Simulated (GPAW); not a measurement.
# V K-edge XANES of VS2 (P-3m1)

What does one-electron theory with a core hole give for the V K edge of VS2 (P-3m1)?

Calculated with GPAW 26.7.0; X-ray absorption from dipole matrix elements to empty bands, plane-wave PAW LDA.

Most raw output is cut from this account.

### 1. Starting point

The structure is trigonal, space group P-3m1 (No. 164). Conventional cell: a = 3.270 Å, b = 3.270 Å, c = 5.933 Å, α = 90.00°, β = 90.00°, γ = 120.00°. Nearest to V lie 6 S at 2.36 Å. Nearest to S lie 3 V at 2.36 Å. Farther neighbours and most contacts between anions are not listed.

### 2. The field without a hole

A plain self-consistent run shows whether there is a gap and which moments survive; both decide the set-up of the core-hole run.

The input, scf.py:

```python
import numpy as np
from ase import Atoms
from ase.parallel import parprint, paropen
from gpaw import GPAW, PW, FermiDirac, Mixer, MixerDif, setup_paths
from gpaw.test import gen
setup_paths.insert(0, '.')
gen('V', name='nch1s', xcname='LDA', corehole=(1, 0, 0), write_xml=True)
from gpaw.mpi import world
world.barrier()

atoms = Atoms('V2S4',
    cell=[[1.63483261, 2.83161315, 0],
     [-1.63483261, 2.83161315, 5.93307177],
     [3.26966523, 0, 5.93307177]],
    scaled_positions=[[0, 0, 0],
     [0.5, 0.5, 0.5],
     [0.38031167, 0.286355, 0.95302167],
     [0.88031167, 0.786355, 0.45302167],
     [0.11968834, 0.213645, 0.54697833],
     [0.61968833, 0.713645, 0.04697833]],
    magmoms=[2.0, -2.0, 0.0, 0.0, 0.0, 0.0],
    pbc=True)
atoms.calc = calc = GPAW(legacy_gpaw=True, mode=PW(430, force_complex_dtype=True), xc='LDA', setups={0: 'nch1s'},
    kpts={'size': (4, 4, 4), 'gamma': True}, occupations=FermiDirac(0.05),
    charge=0, mixer=MixerDif(0.05, 8, 50), maxiter=150,
    convergence={'density': 0.0001, 'eigenstates': 1e-6}, txt='scf.txt')
energy = atoms.get_potential_energy() + calc.get_reference_energy()
ef = calc.get_fermi_level()
out = dict(energy=energy, fermi=ef, forces=atoms.get_forces().tolist(), magmoms=atoms.get_magnetic_moments().tolist())
parprint(f'all-electron energy {energy:.4f} eV, Fermi level {ef:.4f} eV')
ev = np.array([[calc.get_eigenvalues(k, s) for k in range(len(calc.get_ibz_k_points()))] for s in range(calc.get_number_of_spins())])
out['homo'], out['lumo'], out['counts'] = ev[ev < ef].max(), ev[ev > ef].min(), sorted(set((ev < ef).sum((0, 2)).tolist()))
out['filled'] = (ev[:, 0] < ef).sum(1).tolist()
import json
with paropen('out.json', 'w') as f:
    json.dump(out, f)
```

The run is started by

```bash
> OMP_NUM_THREADS=1 mpirun -n 4 gpaw python scf.py
```

It took 30 s on 4 MPI ranks of Intel Xeon Platinum 8488C (Sapphire Rapids), shared host; peak memory 0.3 GiB.

The mesh shows no gap, so the system is treated as a metal and the core electron is put at the Fermi level (neutral cell).

### 3. Supercell without a hole, the energy reference

The photon energy needs a difference of total energies, so the cell and mesh of the coming hole run are first run without a hole.

scf.py, as its differences from that of step 2:

```diff
@@ -10,16 +10,22 @@
 
-atoms = Atoms('V2S4',
-    cell=[[1.63483261, 2.83161315, 0],
-     [-1.63483261, 2.83161315, 5.93307177],
-     [3.26966523, 0, 5.93307177]],
+atoms = Atoms('V4S8',
+    cell=[[3.26966523, 5.6632263, 0],
+     [6.53933045, 0, 0],
+     [-3.26966523, 0, -5.93307177]],
     scaled_positions=[[0, 0, 0],
-     [0.5, 0.5, 0.5],
-     [0.38031167, 0.286355, 0.95302167],
-     [0.88031167, 0.786355, 0.45302167],
-     [0.11968834, 0.213645, 0.54697833],
-     [0.61968833, 0.713645, 0.04697833]],
-    magmoms=[2.0, -2.0, 0.0, 0.0, 0.0, 0.0],
+     [0.5, 0, 0],
+     [0.5, 0.5, 0],
+     [0, 0.5, 0],
+     [0.33333333, 0.713645, 0.76062333],
+     [0.83333333, 0.713645, 0.76062333],
+     [0.83333333, 0.213645, 0.76062333],
+     [0.33333333, 0.213645, 0.76062333],
+     [0.16666667, 0.786355, 0.23937667],
+     [0.66666667, 0.786355, 0.23937667],
+     [0.66666667, 0.286355, 0.23937667],
+     [0.16666667, 0.286355, 0.23937667]],
+    magmoms=[2.0, 2.0, -2.0, -2.0, 0.0, 0.0, 0.0, 0.0, 0.0, 0.0, 0.0, 0.0],
     pbc=True)
 atoms.calc = calc = GPAW(legacy_gpaw=True, mode=PW(430, force_complex_dtype=True), xc='LDA', setups={0: 'nch1s'},
-    kpts={'size': (4, 4, 4), 'gamma': True}, occupations=FermiDirac(0.05),
+    kpts={'size': (3, 3, 3), 'gamma': True}, occupations=FermiDirac(0.1),
     charge=0, mixer=MixerDif(0.05, 8, 50), maxiter=150,
```

The job ended after 56 s (4 MPI ranks; peak memory 0.43 GiB; 3.7 min of CPU time).

Reference energy: -189753.236 eV with the cores included.

### 4. Spectrum with XCH, V atom 1

The holes are 6.5 Å apart. In GPAW the data set carries the hole's charge, so charge=0 means a charged cell and charge=-1 a neutral one. The excited electron is kept in the cell, where it fills the lowest empty states and screens the hole. After the field has converged, empty bands are computed with the density fixed and the dipole matrix elements are summed.

The absorber has 6 S at 2.36 Å (octahedral, site symmetry -3m).

The input, xas.py:

```python
import numpy as np
from ase import Atoms
from ase.parallel import parprint, paropen
from gpaw import GPAW, PW, FermiDirac, Mixer, MixerDif, setup_paths
from gpaw.test import gen
setup_paths.insert(0, '.')
gen('V', name='fch1s', xcname='LDA', corehole=(1, 0, 1), write_xml=True)
from gpaw.mpi import world
world.barrier()

atoms = Atoms('V4S8',
    cell=[[3.26966523, 5.6632263, 0],
     [6.53933045, 0, 0],
     [-3.26966523, 0, -5.93307177]],
    scaled_positions=[[0, 0, 0],
     [0.5, 0, 0],
     [0.5, 0.5, 0],
     [0, 0.5, 0],
     [0.33333333, 0.713645, 0.76062333],
     [0.83333333, 0.713645, 0.76062333],
     [0.83333333, 0.213645, 0.76062333],
     [0.33333333, 0.213645, 0.76062333],
     [0.16666667, 0.786355, 0.23937667],
     [0.66666667, 0.786355, 0.23937667],
     [0.66666667, 0.286355, 0.23937667],
     [0.16666667, 0.286355, 0.23937667]],
    magmoms=[2.0, 2.0, -2.0, -2.0, 0.0, 0.0, 0.0, 0.0, 0.0, 0.0, 0.0, 0.0],
    pbc=True)
atoms.calc = calc = GPAW(legacy_gpaw=True, mode=PW(430, force_complex_dtype=True), xc='LDA', setups={0: 'fch1s'},
    kpts={'size': (3, 3, 3), 'gamma': True}, occupations=FermiDirac(0.1),
    charge=-1, mixer=MixerDif(0.05, 8, 50), maxiter=150,
    convergence={'density': 0.0001, 'eigenstates': 1e-6}, txt='scf.txt')
energy = atoms.get_potential_energy() + calc.get_reference_energy()
ef = calc.get_fermi_level()
out = dict(energy=energy, fermi=ef, forces=atoms.get_forces().tolist(), magmoms=atoms.get_magnetic_moments().tolist())
parprint(f'all-electron energy {energy:.4f} eV, Fermi level {ef:.4f} eV')
ev = np.array([[calc.get_eigenvalues(k, s) for k in range(len(calc.get_ibz_k_points()))] for s in range(calc.get_number_of_spins())])
out['homo'], out['lumo'], out['counts'] = ev[ev < ef].max(), ev[ev > ef].min(), sorted(set((ev < ef).sum((0, 2)).tolist()))
out['filled'] = (ev[:, 0] < ef).sum(1).tolist()

from ase.units import Ha
from gpaw.xas import dipole_matrix_elements
nb = int(calc.get_number_of_electrons() / 2) + 153
top, nb = nb, nb + 8 + nb // 12
nscf = calc.fixed_density(kpts={'size': (4, 4, 4), 'gamma': True}, nbands=nb,
    convergence={'bands': top, 'eigenstates': 5e-3}, maxiter=60, txt='nscf.txt')
cell = atoms.cell.array
ops = [cell.T @ U.T @ np.linalg.inv(cell.T) for U in nscf.wfs.kd.symmetry.op_scc]
E = np.arange(-6, 34, 0.1)
fwhm = np.interp(E, [4, 25], [1.01, 3.5])
Y, X, zero, highest = 0, 0, 1e9, 1e9
for spin in range(nscf.get_number_of_spins()):
    wfs = nscf.wfs
    mine = wfs.bd.get_slice()  # this rank's bands
    A = dipole_matrix_elements(wfs.setups[0])
    eps = np.zeros((wfs.kd.nibzkpts, nb))
    d = np.zeros((3, A.shape[1], wfs.kd.nibzkpts, nb), complex)
    for kpt in wfs.kpt_u:
        if kpt.s == spin and 0 in kpt.P_ani:
            eps[kpt.k, mine] = kpt.eps_n * Ha
            d[:, :, kpt.k, mine] = (kpt.weight * wfs.nspins / 2) ** 0.5 * np.inner(A, kpt.P_ani[0])
    world.sum(eps)
    world.sum(d)
    T = np.einsum('amkn,bmkn->abkn', d, d.conj()).real
    T = sum(np.einsum('ai,ijkn,bj->abkn', R, T, R) for R in ops) / len(ops)
    empty = eps > ef
    zero, highest = min(zero, eps[empty].min()), min(highest, eps[:, top - 1].min())
    lines = [(eps, T, empty)] if spin == 0 else lines + [(eps, T, empty)]
for eps, T, empty in lines:
    f = np.einsum('aakn->akn', T).reshape(3, -1)
    x = eps.ravel() - zero
    w = np.interp(x, E, fwhm) / 2.35482
    g = np.exp(-0.5 * ((E[:, None] - x) / w) ** 2) / (w * (2 * np.pi) ** 0.5)
    Y = Y + (f * empty.ravel()) @ g.T
    X = X + (f * ~empty.ravel()) @ g.T
out.update(E=E.round(2).tolist(), xas=Y.tolist(), xes=X.tolist(), zero=zero, valid=highest - zero, nk=len(eps), nb=nb)
for i in range(0, len(E), 10):
    parprint(f'{E[i]:7.2f}', *(f'{v:10.3e}' for v in Y[:, i]))
import json
with paropen('out.json', 'w') as f:
    json.dump(out, f)
```

The run is started by

```bash
> OMP_NUM_THREADS=1 mpirun -n 4 gpaw python xas.py
```

Elapsed: 5.2 min, on 4 MPI ranks; peak memory 0.91 GiB.

The V K spectrum, V atom 1, excited-electron core hole (neutral cell) (energy from the lowest empty level; intensity scaled to a mean of 1 over the first 20 eV; polarised curves are means over the symmetry-equivalent atoms):

```
E (eV)  isotropic  ε ⊥ c  ε ∥ c
  -2.0       0.00   0.00   0.00
  -1.5       0.00   0.00   0.00
  -1.0       0.00   0.00   0.00
  -0.5       0.03   0.04   0.00
   0.0       0.13   0.19   0.01
   0.5       0.32   0.47   0.03
   1.0       0.37   0.53   0.04
   1.5       0.18   0.25   0.06
   2.0       0.11   0.11   0.12
   2.5       0.11   0.11   0.11
   3.0       0.08   0.10   0.05
   3.5       0.05   0.06   0.02
   4.0       0.01   0.02   0.00
   4.5       0.01   0.01   0.00
   5.0       0.06   0.08   0.01
   5.5       0.21   0.27   0.08
   6.0       0.46   0.56   0.27
   6.5       0.83   0.92   0.65
   7.0       1.25   1.28   1.19
   7.5       1.55   1.46   1.73
   8.0       1.74   1.59   2.05
   8.5       1.95   1.89   2.08
   9.0       2.15   2.27   1.90
   9.5       2.26   2.52   1.74
  10.0       2.27   2.57   1.69
  10.5       2.12   2.38   1.61
  11.0       1.81   2.00   1.42
  11.5       1.44   1.54   1.26
  12.0       1.16   1.13   1.23
  12.5       1.02   0.87   1.30
  13.0       0.98   0.78   1.38
  13.5       1.01   0.80   1.43
  14.0       1.07   0.89   1.44
  14.5       1.10   0.96   1.40
  15.0       1.09   0.98   1.30
  15.5       1.03   0.97   1.17
  16.0       0.98   0.95   1.06
  16.5       0.98   0.97   1.00
  17.0       1.02   1.03   1.01
  17.5       1.10   1.11   1.08
  18.0       1.19   1.19   1.18
  18.5       1.26   1.25   1.29
  19.0       1.34   1.32   1.39
  19.5       1.43   1.42   1.46
  20.0       1.55   1.57   1.52
  20.5       1.68   1.73   1.57
  21.0       1.78   1.87   1.61
  21.5       1.84   1.94   1.64
  22.0       1.84   1.94   1.65
  22.5       1.80   1.87   1.65
  23.0       1.73   1.78   1.65
  23.5       1.66   1.67   1.63
  24.0       1.58   1.57   1.60
  24.5       1.50   1.48   1.56
  25.0       1.44   1.40   1.52
  25.5       1.39   1.35   1.48
  26.0       1.37   1.32   1.45
  26.5       1.36   1.32   1.44
  27.0       1.38   1.35   1.44
  27.5       1.40   1.38   1.44
  28.0       1.43   1.42   1.45
  28.5       1.45   1.44   1.46
  29.0       1.47   1.46   1.47
  29.5       1.48   1.47   1.50
  30.0       1.49   1.48   1.53
  30.5       1.50   1.48   1.55
  31.0       1.50   1.48   1.55
  31.5       1.49   1.48   1.52
  32.0       1.47   1.48   1.47
```

Main maxima below 30 eV (height): 0.8 eV (0.39), 9.8 eV (2.28), 14.6 eV (1.11) and 21.8 eV (1.85). A K edge sees empty p states. The first eV above the zero hold little dipole weight, as the lowest empty bands are of d character; the main edge, of 4p character, rises through 0.6 near 6 eV above the zero.

The total-energy difference is 5446.82 eV. The tabulated edge of the element is 5465 eV. The functional leaves an error in such absolute values: in the free atom LDA prices this hole 14.0 eV below PBE (computed apart), and PBE is itself good to a few eV.

### 5. Outcome

```
absorber and edge                                    : V K, atom 1 of the ground-state input (counted from 1)
surroundings                                         : 6 S at 2.36 Å (octahedral, site symmetry -3m)
highest intensity below 24 eV                        : 9.8 eV above the zero, height 2.28
photon energy of the zero (spin-polarised hole, raw) : 5446.8 eV (LDA puts this hole about 14 eV below PBE, itself good to a few eV)
```

What this shows: The V K edge of atom 1, with 6 S at 2.36 Å (octahedral, site symmetry -3m), has its highest intensity of the first 24 eV at 9.8 eV above the zero, near 5457 eV in photon energy (LDA puts this hole about 14 eV below PBE, itself good to a few eV), 2.3 times the mean level of the first 20 eV (Gaussian full width 1.01 eV up to 4 eV, rising linearly to 3.5 eV at 25 eV). At the V K edge of atom 1 polarisation matters most near 9.9 eV, where the curves differ by 0.9 on this scale. The strongest dipole feature below the main edge lies at 0.8 eV (height 0.39); the site has an inversion centre, so it comes from p states mixed with the neighbours' empty states, not from local p–d mixing. The hole lies in one spin channel, while the script sums the empty states of both and takes the lower zero; where the two channels are split, this blurs and shifts the curve. The unit cell's mesh shows no gap over 0.35 eV. That is right for a metallic compound; for a small-gap or correlated insulator it would be the fault of the functional or of the assumed magnetic order, and the hole would be screened too well. Quadrupole 1s→3d transitions, which feed the pre-edge, are not in the dipole spectrum. The starting moments shrank to 0.00 μB or less, so this is hardly a magnetic state. The mesh is coarse (0.31 Å⁻¹ between points), so small maxima may be mesh ripples. Lifetime broadening is put in by hand, and intensities beyond about 20 eV depend on it and on the partial waves. The structure is a computed Materials Project entry and may be a hypothetical form.

[Logs are printed without paths, hosts, clocks, repeated set-up lines and the standing remarks that a program may print on its own settings, such as how far it seeks lower states.]

[Hosts, paths, dates, database ids (printed as entryN), source tags and the programs' standing remarks are cut or masked in the printed files.]

[Lists of maxima count a maximum above −3 eV only where it reaches 4 % of the highest in the window and stands out from its surroundings by 2 % of it (1.5 % where it reaches 55 %); shoulders and weaker maxima are passed over, and of the rest the first, up to two pre-edge ones and the few strongest are named.]
